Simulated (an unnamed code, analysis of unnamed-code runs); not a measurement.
**The self-interstitial Na_i (8-fold void) in Na2MoO4 (Fd-3m) at charge 0**

One charge state (0) of a self-interstitial in Na2MoO4 (Fd-3m), run in a cell of 56 host atoms with 1 Na put in.

Program: the unnamed code. Level of theory: plane-wave PAW DFT, PBEsol; relaxation and single points of a defect supercell. Results are calculated unless marked as measured.

### 1. The structure

The cell holds 57 atoms: 17 Na, 8 Mo and 32 O. Its edges and angles: a = 9.086 Å, b = 9.086 Å, c = 9.086 Å, α = 90.0°, β = 90.0°, γ = 90.0°. It derives from Na2MoO4 (space group Fd-3m). Nearest the centre at fractional (0.000, 1.000, 0.000): Na57 at 0.00 Å, Na15 at 1.97 Å, Na12 at 1.97 Å, Na6 at 1.97 Å, Na1 at 1.97 Å, O28 at 2.16 Å, O41 at 2.16 Å, O55 at 2.16 Å.

Screening for the image-charge correction: ε∞ = 2.94, ε0 = 6.43, from a response run on this crystal (DFPT, PBEsol) at that run's own cell.

The cell's shortest repeat is 9.1 Å.

The total moment is held at 1 μB.

### 2. Relaxation, PBEsol

Random displacements of about 0.05 Å break the site symmetry at the start, so that the relaxation can reach a distorted minimum if there is one. Forces are taken at the zone centre alone. The electron count is odd, so at least one spin is unpaired; this run locks the moment at 1 μB.

The input, q0_M1.relax_smeared/input.yaml:

```yaml
crystal:
  lattice:
    - [9.08595436, 0.0, 0.0]
    - [0.0, 9.08595436, 0.0]
    - [0.0, 0.0, 9.08595436]
  atoms:
    - { symbol: Na, position: [0.125, 0.125, 0.125] }
    - { symbol: Na, position: [0.125, 0.625, 0.625] }
    - { symbol: Na, position: [0.625, 0.125, 0.625] }
    - { symbol: Na, position: [0.625, 0.625, 0.125] }
    - { symbol: Na, position: [0.125, 0.375, 0.375] }
    - { symbol: Na, position: [0.125, 0.875, 0.875] }
    - { symbol: Na, position: [0.625, 0.375, 0.875] }
    - { symbol: Na, position: [0.625, 0.875, 0.375] }
    - { symbol: Na, position: [0.375, 0.375, 0.125] }
    - { symbol: Na, position: [0.375, 0.875, 0.625] }
    - { symbol: Na, position: [0.875, 0.375, 0.625] }
    - { symbol: Na, position: [0.875, 0.875, 0.125] }
    - { symbol: Na, position: [0.375, 0.125, 0.375] }
    - { symbol: Na, position: [0.375, 0.625, 0.875] }
    - { symbol: Na, position: [0.875, 0.125, 0.875] }
    - { symbol: Na, position: [0.875, 0.625, 0.375] }
    - { symbol: Mo, position: [0.0, 0.0, 0.5] }
    - { symbol: Mo, position: [0.0, 0.5, 0.0] }
    - { symbol: Mo, position: [0.5, 0.0, 0.0] }
    - { symbol: Mo, position: [0.5, 0.5, 0.5] }
    - { symbol: Mo, position: [0.25, 0.25, 0.75] }
    - { symbol: Mo, position: [0.25, 0.75, 0.25] }
    - { symbol: Mo, position: [0.75, 0.25, 0.25] }
    - { symbol: Mo, position: [0.75, 0.75, 0.75] }
    - { symbol: O, position: [0.36275191, 0.36275191, 0.86275191] }
    - { symbol: O, position: [0.36275191, 0.86275191, 0.36275191] }
    - { symbol: O, position: [0.86275191, 0.36275191, 0.36275191] }
    - { symbol: O, position: [0.86275191, 0.86275191, 0.86275191] }
    - { symbol: O, position: [0.38724809, 0.11275191, 0.11275191] }
    - { symbol: O, position: [0.38724809, 0.61275191, 0.61275191] }
    - { symbol: O, position: [0.88724809, 0.11275191, 0.61275191] }
    - { symbol: O, position: [0.88724809, 0.61275191, 0.11275191] }
    - { symbol: O, position: [0.11275191, 0.11275191, 0.38724809] }
    - { symbol: O, position: [0.11275191, 0.61275191, 0.88724809] }
    - { symbol: O, position: [0.61275191, 0.11275191, 0.88724809] }
    - { symbol: O, position: [0.61275191, 0.61275191, 0.38724809] }
    - { symbol: O, position: [0.11275191, 0.38724809, 0.11275191] }
    - { symbol: O, position: [0.11275191, 0.88724809, 0.61275191] }
    - { symbol: O, position: [0.61275191, 0.38724809, 0.61275191] }
    - { symbol: O, position: [0.61275191, 0.88724809, 0.11275191] }
    - { symbol: O, position: [0.13724809, 0.13724809, 0.86275191] }
    - { symbol: O, position: [0.13724809, 0.63724809, 0.36275191] }
    - { symbol: O, position: [0.63724809, 0.13724809, 0.36275191] }
    - { symbol: O, position: [0.63724809, 0.63724809, 0.86275191] }
    - { symbol: O, position: [0.13724809, 0.36275191, 0.63724809] }
    - { symbol: O, position: [0.13724809, 0.86275191, 0.13724809] }
    - { symbol: O, position: [0.63724809, 0.36275191, 0.13724809] }
    - { symbol: O, position: [0.63724809, 0.86275191, 0.63724809] }
    - { symbol: O, position: [0.38724809, 0.38724809, 0.38724809] }
    - { symbol: O, position: [0.38724809, 0.88724809, 0.88724809] }
    - { symbol: O, position: [0.88724809, 0.38724809, 0.88724809] }
    - { symbol: O, position: [0.88724809, 0.88724809, 0.38724809] }
    - { symbol: O, position: [0.36275191, 0.13724809, 0.63724809] }
    - { symbol: O, position: [0.36275191, 0.63724809, 0.13724809] }
    - { symbol: O, position: [0.86275191, 0.13724809, 0.13724809] }
    - { symbol: O, position: [0.86275191, 0.63724809, 0.63724809] }
  supercell: [1, 1, 1]
  defects: [{ interstitial: { symbol: Na, position: [0.0, 1.0, 0.0] } }]
basis:
  ecutwfc: 420
  xc_grid: 2
hamiltonian:
  xc: pbesol
  pseudopotentials: { kind: paw, paw: { folder: soft_1 }, xc_functional: pbe }
kpoints:
  mp_grid: { grid: [1, 1, 1] }
magnetization:
  spin_polarized: true
  initial_magnetization: 1
  spin_locking: { lock_magnetization: hard }
scf:
  occupations: { method: fermi_dirac, width: 0.01 }
  max_iter: 100
output:
  forces: true
  charged_corrections: { epsilon: 2.94, static_epsilon: 6.43 }
relax:
  f_tol: 0.01
  max_steps: 80
  random_displacement: { amplitude: 0.05, seed: 6312 }
checkpoint:
  write: "../q0_M1.relax_smeared.run"
  compress: false
  write_wavefunctions: true
  write_every: 100000
```

Command:

```sh
$ dft run input.yaml --threads 4 --pin off --max-ram 7536MiB --backend cpu --events-out ev --progress --plain --runs-dir out
```

Numbers of over 12 decimals in the logs are rounded to 6 here.

Output:

```text
[... repeated set-up lines and file paths are left out, and long positions are rounded to six places ...]
Engine: dft, aarch64-unknown-linux-gnu
Pseudopotentials: kind: paw
Pseudopotential: Na, paw, valence charge 9, recommended cutoff 420 eV (normal), soft_1/Na.paw
Pseudopotential: Mo, paw, valence charge 14, recommended cutoff 420 eV (normal), soft_1/Mo.paw
Pseudopotential: O, paw, valence charge 6, recommended cutoff 420 eV (normal), soft_1/O.paw
Functional definition: PBEsol
  exchange = pbesol_x
  correlation = pbesol_c
Crystal: 57 atoms, lattice volume = 750.087 Å³
Basis set: ecut = 420 eV, 14771 PW (Γ), exchange–correlation on 128×128×128 points (8 copies of the dense FFT grid, shifted against one another)
Bands: 286, of which v1, the nominal top of the filled ones, is band 229 counted from 1 (228 counted from 0)
Symmetry: 1 space group operations
k-points: 1
Non-local potential: Na, projectors of the file, l = 0: 3, l = 1: 2, l = 2: 1
Non-local potential: Mo, projectors of the file, l = 0: 3, l = 1: 2, l = 2: 2, l = 3: 1
Non-local potential: O, projectors of the file, l = 0: 2, l = 1: 2, l = 2: 1
PAW form: soft (Blöchl's): semilocal exchange-correlation on the pseudo side does not see the compensation charge
PAW frozen core: Na, regenerated for the run's functional, and the local potential with it (the file was generated under x = pbe(κ = 0.804, μ = 0.219515), c = pbe(β = 0.066725))
PAW frozen core: Mo, regenerated for the run's functional, and the local potential with it (the file was generated under x = pbe(κ = 0.804, μ = 0.219515), c = pbe(β = 0.066725))
PAW frozen core: O, regenerated for the run's functional, and the local potential with it (the file was generated under x = pbe(κ = 0.804, μ = 0.219515), c = pbe(β = 0.066725))
PAW one-centre angular grid: Na, 110 points (default); XC on 64 Gauss nodes
PAW one-centre angular grid: Mo, 590 points (default); XC on 64 Gauss nodes
PAW one-centre angular grid: O, 110 points (default); XC on 64 Gauss nodes
Initial density: superposition of atomic densities (chi_scale 0.1, normalization cell, long waves kept (reshape's long-wave potential 0.42 eV rms))
Starting moments: Σ|m| = 1 μB on 57 of 57 sites
Initial wavefunctions: pseudopotential atomic-orbital guess
Functional: x = pbesol(κ = 0.804, μ = 0.123457), c = pbesol(β = 0.046)
SCF iter   1: F=—  HF=-82231.353825 eV  |F-HF|=—  |Δ(HF+E_count)|=         —  Δρ=5.61e-2 (↑5.61e-2 ↓5.55e-2)  dr2=1.86e2  dr2_m=4.22e-2  M=1.000 μB ∫|m|=1.009 μB  β_m=0.30  ethr=3.10e-3  ⟨swp⟩=6.0  Hψ=2184  notcnv=0
preconditioner: auto → Resta (q_TF=auto, 2.512 Å⁻¹)  ε∞=4.6  [insulator: Δε(μ)=1.127 eV  Ē_g=11.293 eV  σ=0.010 eV  W_gap=1.00  n_scr=202 (ndim 8)  ℏωp=21.4 eV  f_vac=0.000  D(μ)=0.00/eV (n_scr^D=0)  ε∞_Penn≈4.6]
spin=Collinear: Resta preconditioning applied to the charge; magnetization (m = ρ↑ − ρ↓) channel mixes plain (no charge-response kernel on spin).
SCF iter   2: F=—  HF=-82231.289921 eV  |F-HF|=—  |Δ(HF+E_count)|=   6.39e-2  Δρ=3.45e-2 (↑3.45e-2 ↓3.45e-2)  dr2=7.28e1  dr2_m=5.17e-3  M=1.000 μB ∫|m|=1.011 μB  β_m=0.53  ethr=3.10e-3  ⟨swp⟩=3.0  Hψ=1051  notcnv=0  defer=98
SCF iter   3: F=—  HF=-82245.278478 eV  |F-HF|=—  |Δ(HF+E_count)|=    1.40e1  Δρ=1.15e-2 (↑1.15e-2 ↓1.00e-2)  dr2=5.01e0  dr2_m=6.16e-2  M=1.000 μB ∫|m|=1.056 μB  β_m=0.74  ethr=3.10e-3  ⟨swp⟩=4.0  Hψ=1098  notcnv=0  defer=106
SCF iter   4: F=—  HF=-82245.433533 eV  |F-HF|=—  |Δ(HF+E_count)|=   1.55e-1  Δρ=4.64e-3 (↑4.64e-3 ↓3.71e-3)  dr2=6.18e-1  dr2_m=1.17e-2  M=1.000 μB ∫|m|=1.049 μB  β_m=0.74  ethr=1.10e-3  ⟨swp⟩=6.0  Hψ=1388  notcnv=0  defer=92
SCF iter   5: F=—  HF=-82245.493733 eV  |F-HF|=—  |Δ(HF+E_count)|=   6.02e-2  Δρ=2.01e-3 (↑2.01e-3 ↓1.65e-3)  dr2=1.12e-1  dr2_m=2.88e-3  M=1.000 μB ∫|m|=1.058 μB  β_m=0.85  ethr=1.35e-4  ⟨swp⟩=4.0  Hψ=1064  notcnv=0  defer=92
SCF iter   6: F=—  HF=-82245.519271 eV  |F-HF|=—  |Δ(HF+E_count)|=         —  Δρ=1.15e-3 (↑1.15e-3 ↓6.22e-4)  dr2=2.62e-2  dr2_m=1.80e-3  M=1.000 μB ∫|m|=1.058 μB  β_m=0.85  ethr=2.45e-5  ⟨swp⟩=5.0  Hψ=1027  notcnv=0  defer=92
SCF iter   7: F=—  HF=-82245.522662 eV  |F-HF|=—  |Δ(HF+E_count)|=   3.39e-3  Δρ=7.40e-4 (↑7.40e-4 ↓2.92e-4)  dr2=8.94e-3  dr2_m=9.65e-4  M=1.000 μB ∫|m|=1.060 μB  β_m=0.75  ethr=5.73e-6  ⟨swp⟩=4.0  Hψ=1048  notcnv=0  defer=92
SCF iter   8: F=—  HF=-82245.524182 eV  |F-HF|=—  |Δ(HF+E_count)|=   1.52e-3  Δρ=1.45e-4 (↑1.45e-4 ↓1.17e-4)  dr2=4.47e-4  dr2_m=3.04e-5  M=1.000 μB ∫|m|=1.060 μB  β_m=0.87  ethr=1.96e-6  ⟨swp⟩=3.5  Hψ=790  notcnv=0  defer=92
SCF iter   9: F=—  HF=-82245.524577 eV  |F-HF|=—  |Δ(HF+E_count)|=   3.95e-4  Δρ=7.55e-5 (↑7.55e-5 ↓5.06e-5)  dr2=1.20e-4  dr2_m=7.02e-6  M=1.000 μB ∫|m|=1.061 μB  β_m=0.84  ethr=9.78e-8  ⟨swp⟩=2.5  Hψ=980  notcnv=0  defer=92
SCF iter  10: F=—  HF=-82245.524610 eV  |F-HF|=—  |Δ(HF+E_count)|=   3.33e-5  Δρ=3.54e-5 (↑3.54e-5 ↓1.64e-5)  dr2=2.61e-5  dr2_m=2.06e-6  M=1.000 μB ∫|m|=1.061 μB  β_m=0.84  ethr=2.64e-8  ⟨swp⟩=2.0  Hψ=965  notcnv=0  defer=92
SCF iter  11: F=—  HF=-82245.524613 eV  |F-HF|=—  |Δ(HF+E_count)|=   3.22e-6  Δρ=1.82e-5 (↑1.82e-5 ↓6.94e-6)  dr2=6.55e-6  dr2_m=5.11e-7  M=1.000 μB ∫|m|=1.061 μB  β_m=0.77  ethr=5.72e-9  ⟨swp⟩=2.0  Hψ=997  notcnv=0  defer=92
SCF iter  12: F=—  HF=-82245.524614 eV  |F-HF|=—  |Δ(HF+E_count)|=   7.49e-7  Δρ=6.70e-6 (↑6.70e-6 ↓3.54e-6)  dr2=1.00e-6  dr2_m=6.58e-8  M=1.000 μB ∫|m|=1.061 μB  β_m=0.78  ethr=1.43e-9  ⟨swp⟩=2.0  Hψ=971  notcnv=0  defer=92
SCF iter  13: F=—  HF=-82245.524614 eV  |F-HF|=—  |Δ(HF+E_count)|=   1.92e-7  Δρ=2.00e-6 (↑2.00e-6 ↓1.30e-6)  dr2=1.17e-7  dr2_m=4.29e-9  M=1.000 μB ∫|m|=1.061 μB  β_m=0.85  ethr=2.19e-10  ⟨swp⟩=2.0  Hψ=759  notcnv=0  defer=92
SCF iter  14: F=—  HF=-82245.524614 eV  |F-HF|=—  |Δ(HF+E_count)|=   6.54e-8  Δρ=5.83e-6 (↑5.83e-6 ↓6.89e-7)  dr2=6.77e-7  dr2_m=5.53e-8  M=1.000 μB ∫|m|=1.061 μB  β_m=0.77  ethr=2.56e-11  ⟨swp⟩=1.0  Hψ=1542  notcnv=0
SCF iter  15: F=-82245.524614 eV  HF=-82245.524614 eV  |F-HF|=6.34e-8  |Δ(HF+E_count)|=   1.06e-8  Δρ=1.89e-6 (↑1.89e-6 ↓2.84e-7)  dr2=7.39e-8  dr2_m=5.88e-9  M=1.000 μB ∫|m|=1.061 μB  ethr=2.56e-11  ⟨swp⟩=2.0  Hψ=1026  notcnv=0
SCF 1 converged in 15 iterations: F = -82245.524614 eV  dr2 = 7.39e-8
  greatest PAW one-centre occupation: 1.001 electrons in one spin orbital (limit 2), on the Na atom at site 11 (counted from 0), in its partial waves of l = 1
relax step   1: F+E_penalty+E_count = -82245.52461405 eV  Δ(F+E_penalty+E_count) = +0.000e0 eV  max|allowed force component| = 4.035e0 eV/Å  Δτ_max = 0.0000 Å  (15 SCF iters, dr2 threshold 2.50e-6 eV, accepted)
[... the SCF cycles and remarks between the steps are left out from here to the last step ...]
relax step   2: F+E_penalty+E_count = -82247.46854462 eV  Δ(F+E_penalty+E_count) = -1.944e0 eV  max|allowed force component| = 1.304e0 eV/Å  Δτ_max = 0.1130 Å  (12 SCF iters, dr2 threshold 1.00e-4 eV, accepted)
relax step   3: F+E_penalty+E_count = -82248.48767802 eV  Δ(F+E_penalty+E_count) = -1.019e0 eV  max|allowed force component| = 3.371e-1 eV/Å  Δτ_max = 0.2000 Å  (14 SCF iters, dr2 threshold 1.00e-4 eV, accepted)
relax step   4: F+E_penalty+E_count = -82248.59147090 eV  Δ(F+E_penalty+E_count) = -1.038e-1 eV  max|allowed force component| = 3.454e-2 eV/Å  Δτ_max = 0.1034 Å  (10 SCF iters, dr2 threshold 7.59e-6 eV, accepted)
SCF iter   1: F=—  HF=-82248.590205 eV  |F-HF|=—  |Δ(HF+E_count)|=         —  Δρ=2.12e-4 (↑2.12e-4 ↓1.60e-4)  dr2=1.12e-3  dr2_m=5.87e-5  M=1.000 μB ∫|m|=1.045 μB  β_m=0.65  ethr=3.05e-6  ⟨swp⟩=4.0  Hψ=1080  notcnv=0  defer=89
SCF iter   2: F=—  HF=-82248.591787 eV  |F-HF|=—  |Δ(HF+E_count)|=   1.58e-3  Δρ=8.80e-5 (↑8.80e-5 ↓8.25e-5)  dr2=1.32e-4  dr2_m=2.00e-6  M=1.000 μB ∫|m|=1.045 μB  β_m=0.51  ethr=2.46e-7  ⟨swp⟩=3.0  Hψ=1039  notcnv=0  defer=89
SCF iter   3: F=—  HF=-82248.591825 eV  |F-HF|=—  |Δ(HF+E_count)|=   3.74e-5  Δρ=4.38e-5 (↑4.38e-5 ↓3.75e-5)  dr2=3.40e-5  dr2_m=1.30e-6  M=1.000 μB ∫|m|=1.045 μB  β_m=0.71  ethr=2.89e-8  ⟨swp⟩=2.0  Hψ=762  notcnv=0  defer=89
SCF iter   4: F=—  HF=-82248.591858 eV  |F-HF|=—  |Δ(HF+E_count)|=   3.30e-5  Δρ=1.94e-5 (↑1.94e-5 ↓1.09e-5)  dr2=9.29e-6  dr2_m=5.04e-7  M=1.000 μB ∫|m|=1.045 μB  β_m=0.86  ethr=7.44e-9  ⟨swp⟩=2.0  Hψ=1002  notcnv=0  defer=89
SCF iter   5: F=—  HF=-82248.591864 eV  |F-HF|=—  |Δ(HF+E_count)|=   6.34e-6  Δρ=5.61e-6 (↑5.61e-6 ↓4.59e-6)  dr2=7.89e-7  dr2_m=3.42e-8  M=1.000 μB ∫|m|=1.045 μB  β_m=0.93  ethr=2.03e-9  ⟨swp⟩=2.0  Hψ=1033  notcnv=0  defer=89
SCF iter   6: F=—  HF=-82248.591864 eV  |F-HF|=—  |Δ(HF+E_count)|=   6.40e-9  Δρ=3.79e-6 (↑3.79e-6 ↓2.86e-6)  dr2=2.40e-7  dr2_m=1.53e-8  M=1.000 μB ∫|m|=1.045 μB  β_m=0.85  ethr=1.73e-10  ⟨swp⟩=2.0  Hψ=980  notcnv=0  defer=89
SCF iter   7: F=—  HF=-82248.591864 eV  |F-HF|=—  |Δ(HF+E_count)|=   6.33e-8  Δρ=1.24e-6 (↑1.24e-6 ↓6.39e-7)  dr2=3.12e-8  dr2_m=2.10e-9  M=1.000 μB ∫|m|=1.045 μB  β_m=0.87  ethr=5.25e-11  ⟨swp⟩=2.0  Hψ=826  notcnv=0  defer=89
SCF iter   8: F=—  HF=-82248.591864 eV  |F-HF|=—  |Δ(HF+E_count)|=   4.31e-8  Δρ=1.86e-6 (↑1.86e-6 ↓6.87e-7)  dr2=1.00e-7  dr2_m=4.21e-9  M=1.000 μB ∫|m|=1.045 μB  β_m=0.94  ethr=6.82e-12  ⟨swp⟩=2.0  Hψ=1033  notcnv=0  defer=89
SCF iter   9: F=-82248.591864 eV  HF=-82248.591864 eV  |F-HF|=4.23e-9  |Δ(HF+E_count)|=   7.28e-9  Δρ=4.43e-7 (↑4.43e-7 ↓3.03e-7)  dr2=4.95e-9  dr2_m=1.74e-10  M=1.000 μB ∫|m|=1.045 μB  ethr=6.82e-12  ⟨swp⟩=1.0  Hψ=1154  notcnv=0
SCF 5 converged in 9 iterations: F = -82248.591864 eV  dr2 = 4.95e-9
relax step   5: F+E_penalty+E_count = -82248.59186430 eV  Δ(F+E_penalty+E_count) = -3.934e-4 eV  max|allowed force component| = 5.752e-3 eV/Å  Δτ_max = 0.0031 Å  (9 SCF iters, accepted)
NSCF: frozen V_eff on 1 k-points
the band table was solved once a step of the walk had ended and its energy, with any forces and stress, was formed, with the checks that follow a solve (2121 applications of the Hamiltonian). They found nothing against the state; [...]
SCF converged after 9 iterations
Stability checked in part: among states of this total moment the steps that led to this state did not find it unstable. No probe was made; neither looks for a lower state of another moment (fixed_total_moment; see scf.lower_state_search)
Magnetization: 1.0000 μB (229.0000 up, 228.0000 down)
Absolute magnetization: 1.0493 μB (∫|ρ↑−ρ↓|, with the PAW one-centre terms)
Spin contamination: 0.0009 ħ² per cell (⟨S²⟩ above its minimum at these occupations)
Per-site moments (μB) at R_I (Å): [(0.000681449, 0.920539), (0.000680225, 0.972593), (0.000679926, 0.972475), [... 54 left out ...]
Free energy (F): -82248.591864 eV
Harris-Foulkes:  -82248.591864 eV  (|F-HF|=4.23e-9)
Internal energy: -82248.575551 eV  (E = F + TS)
E sigma→0 (E₀):  -82248.583708 eV
Entropy (-TS):   -0.016313 eV (-0.286 meV/atom)
Fermi energy:    8.755069 (↑ 8.755069, ↓ 6.602482) eV
--- Per-component energies (eV) ---
  E_band       = -5676.854864
  E_kinetic    = 10673.092438
  E_local      = -44985.350273  (includes V_loc(G=0)·N_el)
  E_nonlocal   = 7606.228325
  E_hartree    = 15391.083338
  E_xc         = -4276.605665
  E_vxc        = -5446.700717  (∫ρ·V_xc dr)
  E_paw        = -35056.965577  (= ΣΔE_a)
  E_vpaw       = -4306.317176  (= ΣTr[D̂ρ^β])
  E_aug_tail   = 0.026086  (compensation charges beyond the density's cutoff)
  E_ewald      = -31603.817630
  E_core_change = 3.733408  (= ΣΔE_core)
  E_smearing   = -0.016313  (= −TS)
  E_closure    = 0.000000  (closes the sum)
  Σ components = -82248.591864   (vs F -82248.591864, Δ=0.00e0)
--- Forces (eV/Å), atoms counted from 1 ---
  atom   1  Na     0.00011310     0.00000818    -0.00086714
  atom   2  Na     0.00033919    -0.00031937    -0.00111005
  [... 3 atoms left out ...]
  atom   6  Na    -0.00065444     0.00132869    -0.00058531
  [... 5 atoms left out ...]
  atom  12  Na    -0.00062159     0.00016694    -0.00030343
  [... 2 atoms left out ...]
  atom  15  Na     0.00174264    -0.00043767    -0.00054673
  [... 12 atoms left out ...]
  atom  28  O      0.00349330     0.00252027     0.00413454
  [... 4 atoms left out ...]
  atom  33  O      0.00111970     0.00166745    -0.00133450
  [... 7 atoms left out ...]
  atom  41  O     -0.00343021    -0.00398663     0.00424502
  [... 4 atoms left out ...]
  atom  46  O     -0.00454067     0.00428096    -0.00293269
  [... 8 atoms left out ...]
  atom  55  O      0.00335216    -0.00336558    -0.00362836
  [... 1 atom left out ...]
  atom  57  Na    -0.00085848    -0.00085970    -0.00146864
  max |Σ_I F_I| component: 2.09e-5 eV/Å
--- Band table (eV) ---
  k-point 0 ↑: bands = ["-55.7536", "-55.7535", "-55.7532", "-55.7488", [... 278 left out ...] "14.2882", "14.3007", "14.3009", "14.4280"]
  k-point 0 ↓: bands = ["-55.6982", "-55.6792", "-55.6791", "-55.6786", [... 278 left out ...] "14.3016", "14.3150", "14.3153", "14.4413"]
--- Relaxed structure (5 steps of the walk, 5 accepted, 0 SCFs on fresh bases) ---
  F+E_penalty+E_count = -82248.59186430 eV   max|allowed force component| = 5.752e-3 eV/Å
  atoms:
    - { symbol: Na, position: [0.148807, 0.147883, 0.149288] }
    - { symbol: Na, position: [0.125816, 0.620237, 0.621329] }
    [... 3 atoms left out ...]
    - { symbol: Na, position: [0.148734, 0.850033, 0.851525] }
    [... 5 atoms left out ...]
    - { symbol: Na, position: [0.851247, 0.850283, 0.148979] }
    [... 2 atoms left out ...]
    - { symbol: Na, position: [0.850924, 0.147820, 0.851419] }
    [... 12 atoms left out ...]
    - { symbol: O, position: [0.864517, 0.863688, 0.864768] }
    [... 4 atoms left out ...]
    - { symbol: O, position: [0.114444, 0.113517, 0.390043] }
    [... 7 atoms left out ...]
    - { symbol: O, position: [0.135590, 0.134737, 0.864614] }
    [... 4 atoms left out ...]
    - { symbol: O, position: [0.135496, 0.863571, 0.135682] }
    [... 8 atoms left out ...]
    - { symbol: O, position: [0.864457, 0.134596, 0.135795] }
    [... 1 atom left out ...]
    - { symbol: Na, position: [0.000132, -0.000684, 0.000188] }
```

Wall time 2.5 min (4 threads of Arm Neoverse N1, shared host); peak memory 1.5 GiB; 9.4 min of CPU time.

Relaxation path:

| step | energy less that of the first step (eV) | largest force component (eV/Å) |
| --- | --- | --- |
| 1 | 0.0000 | 4.0351 |
| 2 | -1.9439 | 1.3040 |
| 3 | -2.9631 | 0.3371 |
| 4 | -3.0669 | 0.0345 |
| 5 | -3.0673 | 0.0058 |

The atoms that moved most (Å, from the sites as typed, ahead of the random displacement, the mean shift of all atoms taken out):

| atom | dx | dy | dz | length |
| --- | --- | --- | --- | --- |
| Na1 | 0.216 | 0.216 | 0.219 | 0.376 |
| Na15 | -0.219 | 0.215 | -0.216 | 0.376 |
| Na6 | 0.216 | -0.219 | -0.215 | 0.375 |
| Na12 | -0.216 | -0.217 | 0.216 | 0.374 |
| Na3 | -0.035 | 0.008 | -0.036 | 0.051 |
| Na14 | 0.036 | -0.035 | -0.008 | 0.051 |
| Na13 | 0.036 | 0.007 | 0.035 | 0.051 |
| Na2 | 0.007 | -0.035 | -0.035 | 0.050 |

The largest force component ends at 0.0058 eV/Å, within the tolerance of 0.01 eV/Å. The energy fell by 3.07 eV, counted from the randomly displaced start.

Neighbours of Na57 at the end:

| atom | distance (Å) |
| --- | --- |
| O41 | 2.132 |
| O55 | 2.133 |
| O46 | 2.133 |
| O28 | 2.133 |
| Na1 | 2.341 |
| Na15 | 2.342 |
| Na6 | 2.342 |
| Na12 | 2.343 |

[end of part 1 of 2]

[Logs are printed without paths, hosts, clocks, repeated set-up lines and the standing remarks that a program may print on its own settings, such as how far it seeks lower states.]

[Hosts, paths, dates, database ids (printed as entryN), source tags and the programs' standing remarks are cut or masked in the printed files.]

[A defect's name tells the site on which it was built; relaxed atoms can leave that site.]

[For some hosts the program warned that the k-mesh of the response run may be too coarse for force constants and the static dielectric constant; such warnings are not shown here.]
